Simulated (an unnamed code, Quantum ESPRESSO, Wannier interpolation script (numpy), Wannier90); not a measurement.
# SnSb: spin Hall conductivity from Wannier functions

Wanted: a Wannier model of SnSb with spin–orbit coupling and its spin Hall conductivity.

Main program and level: unnamed code; PBE, plane waves, spinors with spin–orbit coupling; Wannier interpolation.

This is a report of a sequence of runs, with most program output left out.

## 1. The starting structure

Symmetry: P4/mmm, No. 123, tetragonal system. The conventional cell has a = 3.100 Å, b = 3.100 Å, c = 6.062 Å, α = 90.00°, β = 90.00°, γ = 90.00°. Sn has 2 Sb at 3.03 Å and 4 Sn at 3.10 Å nearest. Sb has 2 Sn at 3.03 Å and 4 Sb at 3.10 Å nearest. Farther neighbours are not listed.

The cell is taken from the Materials Project. The cell comes from a database of computed structures and need not be a phase that has been made.

## 2. Self-consistent run

A spin Hall current needs spin–orbit coupling here, so the states are spinors from the start. The run fixes the density and the energy scale for the windows of the Wannier step. A path through the zone is solved too, as a test for the model.

Input file input.yaml:

```yaml
crystal:
  lattice:
    - [3.09984644, 0.0, 0.0]
    - [0.0, 3.09984644, 0.0]
    - [0.0, 0.0, 6.06215699]
  atoms:
    - { symbol: Sn, position: [0.0, 0.0, 0.0] }
    - { symbol: Sb, position: [0.0, 0.0, 0.5] }
kpoints:
  mp_grid: { grid: [7, 7, 4] }
  band_path:
    path:
      - [0.0, 0.0, 0.0]
      - [0.0, 0.5, 0.0]
      - [0.5, 0.5, 0.0]
      - [0.0, 0.0, 0.0]
      - [0.0, 0.0, 0.5]
      - [0.0, 0.5, 0.5]
    npoints: 15
scf:
  occupations: { method: fermi_dirac, width: 0.05 }
  n_extra_bands: 9
  max_iter: 120
  lower_state_search: "off"
hamiltonian:
  xc: pbe
  pseudopotentials: { kind: nc_fr }
magnetization:
  noncollinear: true
  spin_orbit: true
basis:
  ecutwfc: 870.0
output:
  write_bands: true
  eigenvalues: true
checkpoint:
  write: ck
```

Command:

```bash
dft run input.yaml --threads 4 --pin off --max-ram 9216MiB --backend cpu --events-out ev --progress --plain --runs-dir out
```

It took 15 s on 4 threads of Arm Neoverse V2, shared host; peak memory 0.88 GiB; 60 s of CPU time.

Read from the output:

- Fermi energy: 10.34 eV

The run, held to time reversal, converged; its Fermi energy lies at 10.34 eV on this program's zero.

The cutoff lies under the one recommended for these potentials, to save time; total energies need not be converged at it.

## 3. The Wannier set

The dense sums are done on a tight-binding model made from this coarse mesh. The frozen window covers the Fermi energy, where the model has to be best; the outer window reaches high to give the trial orbitals states to project on.

Trial orbitals: Sn 5s, Sn 5p, Sb 5s and Sb 5p (16 spinor functions). The windows are counted from the Fermi energy of the run before: outer to 12.3 eV above it, frozen to 1.5 eV.

input.yaml, the sections that differ from step 2:

```yaml
kpoints:
  mp_grid: { grid: [7, 7, 4] }
checkpoint:
  read: ck
  post_process_only: true
output:
  wannier:
    kmesh: [5, 5, 3]
    projections:
      - { species: Sn, l: s, shell: 5 }
      - { species: Sn, l: p, shell: 5 }
      - { species: Sb, l: s, shell: 5 }
      - { species: Sb, l: p, shell: 5 }
    seedname: w
    disentanglement: { window: [-1.66, 22.66], frozen_window: [-1.66, 11.85] }
# crystal, scf, hamiltonian, magnetization, basis: as in step 2
```

Run time: 26 s. Hardware: 4 threads; peak memory 0.95 GiB; 1.7 min of CPU time.

The run warns that some states missed the solver's threshold; the test on the path below shows whether that reached the model.

The run wrote the overlaps, projections and energies for the next step.

## 4. Berry-phase sums

The spin Berry curvature peaks sharply where spin–orbit coupling splits states near the Fermi energy, so the sum is repeated on finer meshes, and a temperature smooths the occupation step.

A script picks the subspace from the projections, lowers the spread by a short descent, and takes spin and orbital operators from the orthonormalised projections. Pairs of states closer than 0.02 eV are damped in the spin and orbital sums (the key broadening serves the optics alone). Meshes are rounded to multiples of the Wannier mesh, and the results are averaged over the point group, which imposes its zeros and equalities. The tops of the windows are set anew from the energies on the Wannier mesh. 

Input file berry.in:

```
seed = w
model = projections
fermi_energy = 10.34021
temperature = 300
threads = 4
electrons = 9
meshes = 30 30 18  65 65 39  95 95 57
reduce_mesh = true
outer_window = -1.66 21.31
frozen_window = -1.66 13.28
subspace_iterations = 15
spread_steps = 150
start = atomic
broadening = 0.2
bands_file = bands.tsv
path = 0 0 0  0 0.5 0  0.5 0.5 0  0 0 0  0 0 0.5  0 0.5 0.5
check_window = 1.5
```

Command:

```bash
python berry.py berry.in
```

Elapsed: 8.8 s, on 4 threads; peak memory 0.14 GiB; 31 s of CPU time.

The model misses the run's bands near the Fermi energy by more than 50 meV r.m.s. or 400 meV, so its sums are not taken as properties.

Read from the output:

```
least singular value of the projections            : 0.4085
miss along the path near the Fermi energy, r.m.s.  : 0.1587 eV
miss along the path near the Fermi energy, largest : 0.3488 eV
```

## 5. Outcome

```yaml
hall_conductivities: none obtained
```

What this shows: No Hall value is taken from this chain: the model missed its limits, as told above.

[Logs and program files are shortened in this print: banners, set-up blocks, solver, clock and traceback lines can be left out without a mark of their own.]

[Logs are printed without paths, hosts, clocks, repeated set-up lines and the standing remarks that a program may print on its own settings, such as how far it seeks lower states.]

[Hosts, paths, dates, database ids (printed as entryN), source tags and the programs' standing remarks are cut or masked in the printed files.]

[Where a cell is said to come from a database of computed structures, the database is the Materials Project.]

[Lattice constants of own cells that a recipe calls measured were typed without a cited source.]

[This study's Quantum ESPRESSO runs used version 7.5.]
